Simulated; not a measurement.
# Charge state +1 of O_i (6-fold void) in SiO2 (P3_221), part 2 of 2

Aim: the structure, spin and electronic states of O_i (6-fold void) in SiO2 (P3_221) with charge +1. The model is a cell of 72 host atoms with 1 O put in.

Plane-wave PAW DFT, PBEsol; relaxation and single points of a defect supercell at fixed charge in a uniform background.

So far. Step 2 (Geometry, PBEsol): Among the atoms that came to bonding distance: O17–O73 1.37 Å (from 2.19).

## (3) Single point

Level of this step: plane-wave PAW DFT, PBEsol; single point of a charged defect supercell on the structure relaxed with PBEsol.

Defect states can disperse in a cell of this size, so the energy is taken again at a 2×2×2 shifted mesh, on the relaxed structure. This run also reports how far each state near the gap is spread, and the spin density at the nuclei.

The sampling is now a 2×2×2 shifted mesh.

qp1_M1.point/input.yaml reads:

```yaml
crystal:
  checkpoint: "../qp1_M1.relax.run"
  host: checkpoint
total_charge: 1
basis:
  ecutwfc: 420
  xc_grid: 2
hamiltonian:
  xc: pbesol
kpoints:
  mp_grid: { grid: [2, 2, 2], shift: [0.5, 0.5, 0.5] }
magnetization:
  spin_polarized: true
  initial_magnetization: 1
  spin_locking: { lock_magnetization: hard }
scf:
  occupations: { method: fermi_dirac, width: 0.01 }
  max_iter: 60
output:
  forces: true
  eigenvalues: true
  charged_corrections:
    epsilon: [2.49, 2.49, 2.52]
    static_epsilon: [4.62, 4.62, 4.85]
    defect_position: [0.462931, 0.173328, 0.405135]
  eigenstates: { localisation: true }
  populations: true
  efg: {}
  band_densities: [{ bands: [v1, v1] }, { bands: [c1, c1] }]
  write_density: true
  write_potential: true
  volumetric_format: npy
  elf: true
checkpoint:
  read: "../qp1_M1.relax.run"
  write: "../qp1_M1.point.run"
  compress: false
  write_wavefunctions: false
  write_every: 100000
```

Launch:

```sh
dft run input.yaml --threads 8 --pin off --max-ram 22609MiB --backend cpu --events-out ev --progress --plain --runs-dir out
```

Numbers of over 12 decimals in the logs are rounded to 6 here.

Log:

```text
[...]
crystal.checkpoint: the structure is that of <dir>, a `relax` run, at its step 15: its result, under pbesol at a charge of 1 e; 73 atoms read, 0 with a starting moment; crystal.structure_sha256 for this input is
[...]
Crystal: 73 atoms, lattice volume = 922.944 Å³
Basis set: ecut = 420 eV, 18049 PW (Γ), exchange–correlation on 144×144×150 points (8 copies of the dense FFT grid, shifted against one another)
Bands: 268, of which v1, the nominal top of the filled ones, is band 195 counted from 1 (194 counted from 0)
Symmetry: 1 space group operations
[...]
k-points: 4 of 8 (time reversal used)
[...]
Stability of the state it starts from, as read at its close in the collinear treatment: not read negative (Ritz values of 1 − χ₀K, real part plus size of imaginary part, from 1.0 to 1.3, by its mixing steps under no symmetry); [...]
Starting moments: Σ|m| = 1 μB on 73 of 73 sites; this step starts from the density that it was given
[...]
iter 1 solved again at ethr=2.57e-7 eV; its pass at ethr=3.10e-3 eV (dr2=9.99e-4 eV) is discarded
[...]
SCF iter   6: F=-42477.477482 eV  HF=-42477.477482 eV  |F-HF|=6.94e-9  |Δ(HF+E_count)|=   1.63e-8  Δρ=9.50e-7 (↑7.32e-7 ↓9.50e-7)  dr2=1.79e-8  dr2_m=1.07e-9  M=1.000 μB ∫|m|=1.073 μB  ethr=2.28e-11  ⟨swp⟩=7.5  Hψ=11064  notcnv=0
SCF 1 converged in 6 iterations: F = -42477.477482 eV  dr2 = 1.79e-8
[...]
SCF converged after 6 iterations
[...]
Magnetization: 1.0000 μB (195.0000 up, 194.0000 down)
Absolute magnetization: 1.0751 μB (∫|ρ↑−ρ↓|, with the PAW one-centre terms)
[...]
Per-site moments (μB) at R_I (Å): [(1.8103094371007921e-6, 0.667494), (4.481388451786678e-5, 0.667090), (-0.000282985, 0.664026), [... 70 left out ...]
Free energy (F): -42477.477482 eV
[...]
Internal energy: -42477.477482 eV  (E = F + TS)
E sigma→0 (E₀):  -42477.477482 eV
Fermi energy:    2.961788 (↑ 5.111924, ↓ 2.960411) eV
[...]
--- Forces (eV/Å), atoms counted from 1 ---
  atom   1  Si    -0.00466620    -0.00171791     0.00436323
  atom   2  Si    -0.00180593    -0.00137026    -0.00046664
  atom   3  Si    -0.00729682    -0.01323930    -0.00035627
  [... 3 atoms left out ...]
  atom   7  O      0.00200135     0.00154851    -0.00062066
  [... 1 atom left out ...]
  atom   9  O      0.00902075     0.00397812    -0.00059101
  [... 7 atoms left out ...]
  atom  17  O      0.00882934    -0.00314846    -0.00061865
  [... 5 atoms left out ...]
  atom  23  O      0.00873237    -0.00179905     0.00766439
  [... 13 atoms left out ...]
  atom  37  Si     0.00355362    -0.00114754    -0.00118903
  [... 2 atoms left out ...]
  atom  40  O     -0.00729663    -0.00113698     0.00093229
  [... 2 atoms left out ...]
  atom  43  O     -0.00475229     0.00456759     0.00635077
  [... 7 atoms left out ...]
  atom  51  O      0.00674229    -0.00435622    -0.00110978
  [... 21 atoms left out ...]
  atom  73  O     -0.01509217     0.00370223     0.00410292
  max |Σ_I F_I| component: 1.05e-4 eV/Å
--- PAW observables at the nuclei: V_zz in 10²¹ V/m², potentials from the cell's mean, atoms counted from 1 ---
  [... 4 lines on atoms farther from the defect left out ...]
  atom   3  Si V_zz =    +0.840073   η = 0.3872   by run symmetry: allowed
            electrostatic potential = -1354.714735 V   contact ρ = 12751.905783 e/Å³   contact ρ_s (e/Å³): all electrons -0.011769, valence -0.012092
  [... 6 lines on atoms farther from the defect left out ...]
  atom   7  O  V_zz =    +9.221719   η = 0.3412   by run symmetry: allowed
[...]
atom   9  O  V_zz =    +9.702443   η = 0.1724   by run symmetry: allowed
[...]
atom  17  O  V_zz =   +17.593307   η = 0.6090   by run symmetry: allowed
[...]
atom  23  O  V_zz =    +9.275385   η = 0.3084   by run symmetry: allowed
[...]
atom  37  Si V_zz =    +1.101633   η = 0.7294   by run symmetry: allowed
[...]
atom  40  O  V_zz =    +8.535252   η = 0.4004   by run symmetry: allowed
[...]
atom  43  O  V_zz =    +9.261130   η = 0.1952   by run symmetry: allowed
[...]
atom  51  O  V_zz =    +9.670037   η = 0.2923   by run symmetry: allowed
[...]
atom  73  O  V_zz =   -30.680862   η = 0.8519   by run symmetry: allowed
[...]
F Makov-Payne    = n/a  (the rows are of the electrons' constant alone; dft place-levels tells what screens the charge)
[...]
--- Band table (eV; the first three rows and the last of 8) ---
[...]
[... further k-points left out ...]
--- Löwdin populations: 73 sites ---
  site symbol       q [e]    m [muB]
     0     Si      2.2290    -0.0000
     1     Si      2.2286    -0.0001
     2     Si      2.2357    -0.0031
  [... 3 atoms left out ...]
     6      O      6.7478    -0.0009
  [... 1 atom left out ...]
     8      O      6.7604     0.0115
  [... 7 atoms left out ...]
    16      O      6.2331     0.1649
  [... 5 atoms left out ...]
    22      O      6.7605     0.0316
  [... 13 atoms left out ...]
    36     Si      2.2261    -0.0016
  [... 2 atoms left out ...]
    39      O      6.7192     0.1046
  [... 2 atoms left out ...]
    42      O      6.7657     0.0008
  [... 7 atoms left out ...]
    50      O      6.7508    -0.0000
  [... 21 atoms left out ...]
    72      O      6.1066     0.6554
  spilling = 0.013476 (of n_electrons = 389.000000)
--- Band densities, each state counted as filled ---
  window                                       electrons  max residual (eV)  cut levels
  bands: [v1, v1]                    1.000000 + 1.000000             1.5e-4           0
  bands: [c1, c1]                    1.000000 + 1.000000             4.0e-4           0
```

Wall time 2 min (8 threads of Arm Neoverse V2, shared host); peak memory 8.1 GiB; 14 min of CPU time.

Under PBEsol at a 2×2×2 shifted mesh the largest force component on this structure is 0.02 eV/Å.

States next to the filling edge at the first k-point, on the run's own zero (eigenstates.tsv). The participation number counts the atoms that a state is spread over, of 73; bands count from 0.

| spin | band | energy (eV) | occupation | participation | largest share on | share |
| --- | --- | --- | --- | --- | --- | --- |
| down | 188 | 2.291 | 1.00 | 28.0 | O73 | 0.10 |
| down | 189 | 2.315 | 1.00 | 30.6 | O73 | 0.06 |
| down | 190 | 2.335 | 1.00 | 23.5 | O60 | 0.09 |
| down | 191 | 2.382 | 1.00 | 33.5 | O14 | 0.06 |
| down | 192 | 2.413 | 1.00 | 29.2 | O59 | 0.08 |
| down | 193 | 2.428 | 1.00 | 15.1 | O73 | 0.22 |
| down | 194 | 3.487 | 0.00 | 2.6 | O73 | 0.59 |
| down | 195 | 8.204 | 0.00 | 3.8 | O73 | 0.40 |
| down | 196 | 8.797 | 0.00 | 40.8 | O17 | 0.07 |
| down | 197 | 9.367 | 0.00 | 36.2 | Si46 | 0.07 |
| down | 198 | 9.572 | 0.00 | 53.9 | O5 | 0.04 |
| up | 189 | 2.270 | 1.00 | 35.2 | O73 | 0.06 |
| up | 190 | 2.309 | 1.00 | 32.6 | O8 | 0.06 |
| up | 191 | 2.333 | 1.00 | 28.3 | O24 | 0.07 |
| up | 192 | 2.377 | 1.00 | 33.1 | O42 | 0.06 |
| up | 193 | 2.386 | 1.00 | 32.3 | O69 | 0.06 |
| up | 194 | 2.424 | 1.00 | 30.7 | O58 | 0.06 |
| up | 195 | 7.812 | 0.00 | 3.2 | O73 | 0.43 |
| up | 196 | 8.762 | 0.00 | 39.1 | O17 | 0.07 |
| up | 197 | 9.343 | 0.00 | 37.3 | Si46 | 0.07 |
| up | 198 | 9.566 | 0.00 | 53.7 | O5 | 0.04 |
| up | 199 | 9.780 | 0.00 | 54.3 | O16 | 0.04 |

Under PBEsol at the first k-point of a 2×2×2 shifted mesh, the highest filled state is spin down, spread over 15 of 73 atoms, and the lowest empty one, 1.06 eV above it, is spin down, spread over 3 of 73 atoms.

Löwdin populations of the atoms near the centre, and their excess over far atoms of the same element, which can also hold differences between inequivalent host sites (the log counts sites from 0):

| atom | distance from the centre (Å) | electrons | excess |
| --- | --- | --- | --- |
| O73 | 0.65 | 6.107 | -0.662 |
| O17 | 1.95 | 6.233 | -0.535 |
| O9 | 2.16 | 6.760 | -0.008 |
| O23 | 2.23 | 6.761 | -0.008 |
| Si3 | 2.25 | 2.236 | 0.007 |
| O40 | 2.29 | 6.719 | -0.049 |
| O7 | 2.61 | 6.748 | -0.021 |
| O43 | 2.63 | 6.766 | -0.003 |

The largest moments in the atoms' spheres: O73 0.43, O17 0.11, O40 0.08, O23 0.03, O18 0.01, O9 0.01 μB.

Isotropic hyperfine couplings from the contact spin densities (Fermi contact term with core polarisation, no dipolar part), the largest:

| atom | isotope | distance from the centre (Å) | contact spin density (e/Å³) | A (MHz) |
| --- | --- | --- | --- | --- |
| O40 | 17O | 2.29 | 0.257 | -23.1 |
| O73 | 17O | 0.65 | 0.236 | -21.2 |
| O17 | 17O | 1.95 | 0.151 | -13.6 |
| O23 | 17O | 2.23 | 0.142 | -12.8 |
| Si57 | 29Si | 3.15 | -0.0284 | 3.7 |
| Si11 | 29Si | 2.85 | -0.0263 | 3.5 |
| O18 | 17O | 3.67 | 0.0339 | -3.0 |
| Si37 | 29Si | 2.69 | -0.0227 | 3.0 |
| O63 | 17O | 4.45 | 0.0243 | -2.2 |
| Si3 | 29Si | 2.25 | -0.0118 | 1.6 |

Spin density in the bc plane at fractional x = 0.463, through the centre, with atoms of O and Si within 0.45 Å of it.

Values in units of 1e-1 e/Å³, 13 rows by 16 columns, each cell a mean:
```
0.0 0.0 0.0 0.0 0.0 0.0 0.0 0.0 0.0 0.0 0.0 0.0 0.0 0.0 0.0 0.0
0.0 0.0 0.0 0.0 0.0 0.0 0.0 0.0 0.0 0.0 0.0 0.0 0.0 0.0 0.0 0.0
0.0 0.0 0.0 0.0 0.0 0.0 0.0 0.0 0.0 0.0 0.0 0.0 0.0 0.0 0.0 0.0
0.0 0.0 0.0 0.0 0.0 0.0 0.0 0.0 0.0 0.0 0.0 0.0 0.0 0.0 0.0 0.0
0.0 0.0 0.0 0.0 0.0 0.0 0.0 0.0 0.0 0.0 0.0 0.0 0.0 0.0 0.0 0.0
0.0 0.0 0.0 0.0 0.5 1.1 0.1 0.0 0.0 0.0 0.0 0.0 0.0 0.0 0.0 0.0
0.0 0.1 1.3 3.5 1.0 0.3 0.0 0.0 0.0 0.0 0.0 0.0 0.0 0.0 0.0 0.0
0.0 0.1 1.3 4.1 3.4 0.2 0.0 0.0 0.0 0.0 0.0 0.0 0.0 0.0 0.0 0.0
0.0 0.0 0.0 0.0 0.0 0.0 0.0 0.0 0.0 0.0 0.0 0.0 0.0 0.0 0.0 0.0
0.0 0.0 0.0 0.0 0.0 0.0 0.0 0.0 0.0 0.0 0.0 0.0 0.0 0.0 0.0 0.0
0.0 0.0 0.0 0.0 0.0 0.0 0.0 0.0 0.0 0.0 0.0 0.0 0.0 0.0 0.0 0.0
0.0 0.0 0.0 0.0 0.0 0.0 0.0 0.0 0.0 0.0 0.0 0.0 0.0 0.0 0.0 0.0
0.0 0.0 0.0 0.0 0.0 0.0 0.0 0.0 0.0 0.0 0.0 0.0 0.0 0.0 0.0 0.0
```
Columns run along b (9.9 Å), rows up along c (10.9 Å). Atoms in or near the plane, at fractional coordinates: O at (0.30, 0.06), O at (0.26, 0.55), O at (0.80, 0.06), O at (0.80, 0.56), Si at (0.24, 0.16), Si at (0.23, 0.68), Si at (0.74, 0.17), Si at (0.74, 0.66), O at (0.23, 0.44).

ELF in the bc plane at fractional x = 0.463, through the centre, with atoms of O and Si within 0.45 Å of it. It is the smooth field of the valence electrons, not physical close to the nuclei.

Values, 13 rows by 16 columns, each cell a mean:
```
0.09 0.03 0.01 0.09 0.33 0.38 0.14 0.03 0.07 0.03 0.01 0.11 0.34 0.36 0.12 0.04
0.03 0.03 0.03 0.02 0.07 0.11 0.04 0.02 0.03 0.02 0.02 0.02 0.08 0.10 0.03 0.02
0.13 0.43 0.44 0.16 0.39 0.65 0.39 0.02 0.09 0.34 0.31 0.11 0.40 0.58 0.26 0.01
0.31 0.69 0.74 0.29 0.34 0.50 0.31 0.02 0.26 0.65 0.71 0.29 0.29 0.34 0.13 0.01
0.06 0.22 0.28 0.29 0.48 0.26 0.05 0.01 0.05 0.20 0.29 0.18 0.50 0.52 0.30 0.04
0.01 0.03 0.08 0.49 0.78 0.83 0.40 0.01 0.01 0.06 0.11 0.45 0.79 0.77 0.74 0.15
0.02 0.05 0.50 0.55 0.61 0.50 0.17 0.03 0.04 0.01 0.02 0.24 0.65 0.71 0.40 0.04
0.04 0.06 0.58 0.73 0.76 0.22 0.01 0.05 0.07 0.02 0.00 0.01 0.06 0.07 0.02 0.02
0.01 0.07 0.10 0.19 0.19 0.20 0.10 0.01 0.03 0.12 0.11 0.05 0.31 0.44 0.17 0.01
0.14 0.53 0.60 0.26 0.32 0.54 0.29 0.02 0.25 0.63 0.60 0.24 0.45 0.61 0.33 0.02
0.07 0.32 0.49 0.21 0.20 0.24 0.08 0.01 0.18 0.48 0.58 0.20 0.24 0.25 0.08 0.01
0.01 0.08 0.15 0.31 0.74 0.75 0.57 0.09 0.01 0.07 0.14 0.39 0.76 0.75 0.56 0.07
0.01 0.03 0.06 0.38 0.78 0.81 0.66 0.10 0.01 0.02 0.06 0.46 0.78 0.79 0.62 0.07
```
Columns run along b (9.9 Å), rows up along c (10.9 Å). Atoms in or near the plane, at fractional coordinates: O at (0.30, 0.06), O at (0.26, 0.55), O at (0.80, 0.06), O at (0.80, 0.56), Si at (0.24, 0.16), Si at (0.23, 0.68), Si at (0.74, 0.17), Si at (0.74, 0.66), O at (0.23, 0.44).

Valence density in the bc plane at fractional x = 0.463, through the centre, with atoms of O and Si within 0.45 Å of it. It is the smooth field of the valence electrons, not physical close to the nuclei.

Ten steps, logarithmic in the rise over the least value, from '0' (0.0 e/Å³) to '9' (6.3 e/Å³), each cell a mean:
```
0000001233210000000012332100
0000000011000000000000110000
0000000000000000000000000000
0001100111100000000001111000
0122222233210001122122332100
1245543344320002344333332100
1345543333210012455433332000
0234433332100002345423332000
0123334443100001233335553200
0011235775310000122346886410
0000136897420000011247997420
0001357776310000000135775310
0002589864200000000012332100
0002589962100000000000110000
0001367641000000000000000000
0001123221100000000011221000
0012222222210001122222332100
0123433333210002344333442100
0134543333210012455433332100
0124442333210002345423331000
0012333455320001233335553100
0012234688631000112357886310
0001124799741000001257997410
0000013577531000000135775310
```
Columns run along b (9.9 Å), rows up along c (10.9 Å). Atoms in or near the plane, at fractional coordinates: O at (0.30, 0.06), O at (0.26, 0.55), O at (0.80, 0.06), O at (0.80, 0.56), Si at (0.24, 0.16), Si at (0.23, 0.68), Si at (0.74, 0.17), Si at (0.74, 0.66), O at (0.23, 0.44).

## (4) What came out

| Property | Result |
| --- | --- |
| charge | +1 |
| total moment | 1.00 μB, locked in the input |
| energy gained in the first finished relaxation of this state as set up | 4.38 eV, from the start as set up |
| largest displacement from the places given at the start | 0.65 Å |
| neighbours of O73 | O 1.37, O 2.32, Si 2.50, Si 2.61, O 2.62, O 2.63, O 2.63, Si 2.66 Å |
| highest filled state at the first k-point | spin down, spread over 15 of 73 atoms |
| lowest empty state at the first k-point | 1.06 eV above it, spin down, spread over 3 of 73 atoms |
| largest moment in an atom's sphere | 0.43 μB on O73 |
| largest contact hyperfine coupling | -23 MHz (17O, O40) |

**Reading.** At charge +1 the cell relaxes by 4.38 eV from its start (a figure that depends in part on that start) in its first finished relaxation; after the last one (PBEsol) atoms stand up to 0.65 Å from the places given at the start; at the first k-point the highest filled state is spread over 15 of 73 atoms and the lowest empty one lies 1.06 eV above it. The energy fell by 4.382 eV from the randomly displaced start; against the sites as typed, O73 ends farthest off, by 0.65 Å, once the mean shift is taken out. O73 ends 0.65 Å from where it was put, so the defect's name tells the start alone. Limits: PBEsol makes the gap too small and tends to spread out bound carriers.

[Logs are printed without paths, hosts, clocks, repeated set-up lines and the standing remarks that a program may print on its own settings, such as how far it seeks lower states.]

[Hosts, paths, dates, database ids (printed as entryN), source tags and the programs' standing remarks are cut or masked in the printed files.]

[A defect's name tells the site on which it was built; relaxed atoms can leave that site.]

[For some hosts the program warned that the k-mesh of the response run may be too coarse for force constants and the static dielectric constant; such warnings are not shown here.]
